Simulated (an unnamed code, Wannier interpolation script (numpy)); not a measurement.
# HgPd: Hall response under strain, part 2 of 2

How sensitive is the Hall response of HgPd to the lattice?

unnamed code; PBE, plane waves, spinors with spin–orbit coupling; Wannier interpolation.

So far, spin Hall conductivity: step 4 (sums over the zone) 365; step 7 (Berry-phase sums) 349.

### 8. The state with spin–orbit coupling, the unnamed code

Level of this step: PBE plane-wave DFT on spinors with spin-orbit coupling, PAW potentials (unnamed code).

The cell is changed (axial strain +0.040, counted from the unstrained cell), and the chain is run anew.

The cell differs from the one that the last finished run ended in (a 3.085 → 2.967 Å, b 3.085 → 2.967 Å, c 3.775 → 3.850 Å).

File input.yaml:

```yaml
crystal:
  lattice:
    - [2.96723712, 0.0, 0.0]
    - [0.0, 2.96723712, 0.0]
    - [0.0, 0.0, 3.85008]
  atoms:
    - { symbol: Hg, position: [0.0, 0.0, 0.0] }
    - { symbol: Pd, position: [0.5, 0.5, 0.5] }
kpoints:
  mp_grid: { grid: [7, 7, 6] }
  band_path:
    path:
      - [0.0, 0.0, 0.0]
      - [0.0, 0.5, 0.0]
      - [0.5, 0.5, 0.0]
      - [0.0, 0.0, 0.0]
      - [0.0, 0.0, 0.5]
      - [0.0, 0.5, 0.5]
    npoints: 15
scf:
  occupations: { method: fermi_dirac, width: 0.05 }
  n_extra_bands: 16
  max_iter: 120
hamiltonian:
  xc: pbe
magnetization:
  noncollinear: true
  spin_orbit: true
output:
  write_bands: true
  eigenvalues: true
checkpoint:
  write: ck
```

On the command line:

```
$ dft run input.yaml --threads 2 --pin off --max-ram 5120MiB --backend cpu --events-out ev --progress --plain --runs-dir out
```

Numbers of over 12 decimals in the logs are rounded to 6 here.

Output:

```text
[...]
Crystal: 2 atoms, lattice volume = 33.898 Å³
Basis set: ecut = 420 eV, 633 PW (Γ)
Bands: 54, of which v1, the nominal top of the filled ones, is band 38 counted from 1 (37 counted from 0)
Symmetry: 16 space group operations + 16 with time reversal
[...]
k-points: 40 of 294
Projection manifold: j_resolved (fully-relativistic pseudo-atomic orbitals)
[...]
k-point 0: bands = [... 34 lower, 18.3012, 18.3012, 18.6374, 18.6374, 21.4474, 21.4474, 27.2844, 27.2844, ... 12 higher]
  k-point 1: bands = [... 34 lower, 18.1506, 18.1506, 18.5475, 18.5475, 19.9009, 19.9009, 28.3341, 28.3341, ... 12 higher]
  k-point 2: bands = [... 34 lower, 17.7987, 17.7987, 18.1491, 18.1491, 18.4413, 18.4413, 30.0828, 30.0828, ... 12 higher]
  k-point 39: bands = [... 34 lower, 18.9096, 18.9096, 21.4518, 21.4518, 24.1086, 24.1086, 24.5202, 24.5202, ... 12 higher]
[key lines of the parts left out:]
SCF converged after 8 iterations
Magnetization: |M| = 0.0000 μB,  M = (+0.0000, +0.0000, +0.0000) μB
Free energy (F): -20829.357762 eV
Fermi energy:    19.871053 eV
```

Run time: 14 s. Hardware: 2 threads of Arm Neoverse V1, shared host; peak memory 0.47 GiB; 28 s of CPU time.

This step gave:

- Fermi energy: 19.87 eV

The run, held to time reversal, converged; its Fermi energy lies at 19.87 eV on this program's zero.

### 9. Overlaps and projections

The Wannier step is made anew for this run.

Trial orbitals: Hg 6s, Hg 6p, Hg 5d, Pd 5s, Pd 5p and Pd 4d (36 spinor functions). The windows are counted from the Fermi energy of the run before: outer to 37.7 eV above it, frozen to 3.0 eV.

input.yaml, the sections that differ from step 8:

```yaml
kpoints:
  mp_grid: { grid: [7, 7, 6] }
checkpoint:
  read: ck
output:
  wannier:
    kmesh: [5, 5, 4]
    projections:
      - { species: Hg, l: s, shell: 6 }
      - { species: Hg, l: p, shell: 6 }
      - { species: Hg, l: d, shell: 5 }
      - { species: Pd, l: s, shell: 5 }
      - { species: Pd, l: p, shell: 5 }
      - { species: Pd, l: d, shell: 4 }
    seedname: w
    disentanglement: { window: [9.82, 57.58], frozen_window: [9.82, 22.87] }
# crystal, scf, hamiltonian, magnetization: as in step 8
```

Output:

```text
[...]
Crystal: 2 atoms, lattice volume = 33.898 Å³
Basis set: ecut = 420 eV, 633 PW (Γ)
Bands: 54, of which v1, the nominal top of the filled ones, is band 38 counted from 1 (37 counted from 0)
Symmetry: 16 space group operations + 16 with time reversal
[...]
k-points: 40 of 294
Projection manifold: j_resolved (fully-relativistic pseudo-atomic orbitals)
[...]
k-point 0: bands = [... 34 lower, 18.3012, 18.3012, 18.6373, 18.6373, 21.4474, 21.4474, 27.2844, 27.2844, ... 12 higher]
  k-point 1: bands = [... 34 lower, 18.1506, 18.1506, 18.5474, 18.5474, 19.9009, 19.9009, 28.3341, 28.3341, ... 12 higher]
  k-point 2: bands = [... 34 lower, 17.7987, 17.7987, 18.1491, 18.1491, 18.4412, 18.4412, 30.0829, 30.0829, ... 12 higher]
  k-point 39: bands = [... 34 lower, 18.9094, 18.9094, 21.4519, 21.4519, 24.1086, 24.1086, 24.5202, 24.5202, ... 12 higher]
[key lines of the parts left out:]
SCF converged after 3 iterations
Magnetization: |M| = 0.0000 μB,  M = (+0.0000, +0.0000, +0.0000) μB
Free energy (F): -20829.357762 eV
Fermi energy:    19.871043 eV
```

Wall time 40 s (2 threads); peak memory 0.84 GiB; 76 s of CPU time.

The run wrote the overlaps, projections and energies for the next step.

### 10. Interpolation on dense meshes

The script again builds its own model from the overlaps and sums it.

File berry.in:

```
seed = w
model = projections
fermi_energy = 19.87105
temperature = 300
threads = 2
electrons = 22
meshes = 15 15 12  35 35 28  50 50 40
reduce_mesh = true
outer_window = 9.82 57.37
frozen_window = 9.82 22.87
subspace_iterations = 15
spread_steps = 150
start = atomic
l_leaves_out = 2 5  # p shells of the metals
broadening = 0.1
bands_file = bands.tsv
path = 0 0 0  0 0.5 0  0.5 0.5 0  0 0 0  0 0 0.5  0 0.5 0.5
check_window = 1.5
```

On the command line:

```
$ python berry.py berry.in
```

Output:

```text
Wannier interpolation of Berry-phase quantities

 bands 90, functions 36, k-points 100 (5 5 4), neighbours 6
 states in the outer window: 64 to 72; frozen: 22 to 26
 subspace: Omega_I = 26.8619 A^2 after 15 iterations; least singular value of the projections 6.89e-02; spread descent 47 steps; share on the trial orbitals 0.9899
 total spread 43.5634 A^2
   n      centre (A)                     spread (A^2)
   1    0.0000    0.0000    0.0000     1.3194
   2    0.0000    0.0000    0.0000     1.3194
   3    0.0000    0.0000    0.0000     1.8817
   4    0.0000    0.0000    0.0000     1.8817
   5    0.0000    0.0000    0.0000     1.8396
   6    0.0000    0.0000    0.0000     1.8396
[...]
sums are averaged over 32 operations of the point group (16 with time reversal)
 Fermi level of the model for 22 electrons at 300 K: 19.6919 eV (-179 meV from the typed one)

 bands on the path within 1.5 eV of the Fermi level: miss against the run's own, r.m.s. 12.3 meV, largest 66 meV (478 levels)
 model ready after 14 s

 anomalous Hall conductivity at the Fermi level (S/cm)
   mesh            T = 0: yz          zx          xy    |  T: yz          zx          xy       seconds   points summed
   15   15   12          0.0         0.0         0.0  |         0.0         0.0         0.0       4.1      2700
   35   35   28          0.0         0.0         0.0  |         0.0         0.0         0.0       5.8      4000
   50   50   40          0.0         0.0         0.0  |         0.0         0.0         0.0      18.0     12600
 mesh 15 15 12: spin Hall z:xy x:yz y:zx     317.9     279.7     286.4; orbital     165.3      42.2     439.3; Nernst   0.000   0.000   0.000
 mesh 35 35 28: spin Hall z:xy x:yz y:zx     324.6     287.3     295.1; orbital     163.9      52.3     440.3; Nernst   0.000   0.000   0.000
 mesh 50 50 40: spin Hall z:xy x:yz y:zx     326.4     295.3     304.2; orbital     167.0      59.0     444.4; Nernst   0.000   0.000   0.000
 largest part removed by the averaging on the shifted mesh 15 15 12 (noise of model and mesh): ahc 0, shc 2, ohc 12

 at the Fermi level, T = 300 K: states below 21.999, density of states 0.481 /eV a cell
[...]
plasma energies xx yy zz (eV):    5.654    5.654    7.778
[...]
spin Hall conductivity ((hbar/e) S/cm); rows current, columns field
   x         0.0        0.0        0.0
             0.0        0.0      295.3
             0.0     -304.2        0.0
   y         0.0        0.0     -295.3
             0.0        0.0        0.0
           304.2        0.0        0.0
   z         0.0      326.4        0.0
          -326.4        0.0        0.0
             0.0        0.0        0.0
 orbital (atom-centred) Hall conductivity ((hbar/e) S/cm); rows current, columns field
   x         0.0        0.0        0.0
             0.0        0.0       59.0
             0.0     -444.4        0.0
   y         0.0        0.0      -59.0
             0.0        0.0        0.0
           444.4        0.0        0.0
   z         0.0      167.0        0.0
          -167.0        0.0        0.0
             0.0        0.0        0.0
[...]
done after 42 s
```

It took 42 s on 2 threads; peak memory 0.44 GiB; 73 s of CPU time.

Counting electrons on the dense mesh moves the Fermi energy by -179 meV from the typed one; the mesh and smearing of the self-consistent run and the miss of the model all enter. All sums of the script use the moved value.

The model follows the run's bands within 1.5 eV of the Fermi energy to 12 meV r.m.s. and 66 meV at worst, inside the 50 and 400 meV that were set as limits.

On the meshes from coarse to fine the spin Hall component z:xy at 300 K reads 318, 325 and 326 (hbar/e) S/cm. The last step changes it by under 1 %, so at the Fermi energy the sum has settled for this model.

### 11. The runs together

```tsv
run	spin Hall conductivity ((hbar/e) S/cm)	miss along the path near the Fermi energy, r.m.s. (eV)	core-minutes
unstrained	365	0.0207	3.4
volume strain +0.060	349	0.0167	3.4
axial strain +0.040	326	0.0123	3.2
```

The runs together, line y:zx. The spin Hall conductivity, y:zx by shift of the Fermi energy, zero at the neutral filling; values in (hbar/e) S/cm:

```tsv
shift of the Fermi energy (eV)	unstrained	volume strain +0.060	axial strain +0.040
-1.50	1166	1333	1114
-1.40	926	1196	1334
-1.35	828	1024	1307
-1.25	668	788	1108
-1.20	612	701	967
-1.10	544	575	744
-1.00	502	513	621
-0.95	488	492	582
-0.85	463	463	529
-0.75	445	442	492
-0.70	430	436	479
-0.60	397	421	445
-0.55	383	411	426
-0.45	352	378	395
-0.35	331	347	370
-0.30	319	336	361
-0.20	300	310	337
-0.10	284	291	322
-0.05	275	282	313
0.00	266	271	304
0.05	259	262	296
0.10	252	254	289
0.20	236	237	277
0.30	221	218	259
0.35	215	211	253
0.45	202	198	240
0.55	189	181	222
0.60	184	176	215
0.70	172	165	205
0.75	167	158	197
0.85	154	148	182
0.95	146	138	169
1.00	141	134	166
1.10	131	118	152
1.20	120	114	140
1.25	116	111	134
1.35	111	102	126
1.40	104	90.4	122
1.50	94.8	77	103
```

The three components z:xy, x:yz and y:zx, in (ħ/e) S/cm:

```tsv
run	z:xy	x:yz	y:zx
unstrained	365	264	266
volume strain +0.060	349	266	271
axial strain +0.040	326	295	304
```

### 12. Results

```yaml
spin_hall_conductivity_z_xy_unstrained: 365 (hbar/e) S/cm
spin_hall_conductivity_z_xy_volume_strain_plus_0p060: 349 (hbar/e) S/cm
spin_hall_conductivity_z_xy_axial_strain_plus_0p040: 326 (hbar/e) S/cm
```

In words: The component that moves most, z:xy, spans 326 to 365 (ħ/e) S/cm over the 3 runs whose values stand. Atoms moved with the cell and were not relaxed. The key l_leaves_out is set in some of the runs alone, so the orbital Hall values in their logs rest on different operators. Axial strain changes the main axis by the stated share at fixed volume. Only the intrinsic part is computed; wherever there are carriers, scattering adds side-jump and skew parts of either sign.

[Logs and program files are shortened in this print: banners, set-up blocks, solver, clock and traceback lines can be left out without a mark of their own.]

[Logs are printed without paths, hosts, clocks, repeated set-up lines and the standing remarks that a program may print on its own settings, such as how far it seeks lower states.]

[Hosts, paths, dates, database ids (printed as entryN), source tags and the programs' standing remarks are cut or masked in the printed files.]

[Where a cell is said to come from a database of computed structures, the database is the Materials Project.]

[Lattice constants of own cells that a recipe calls measured were typed without a cited source.]
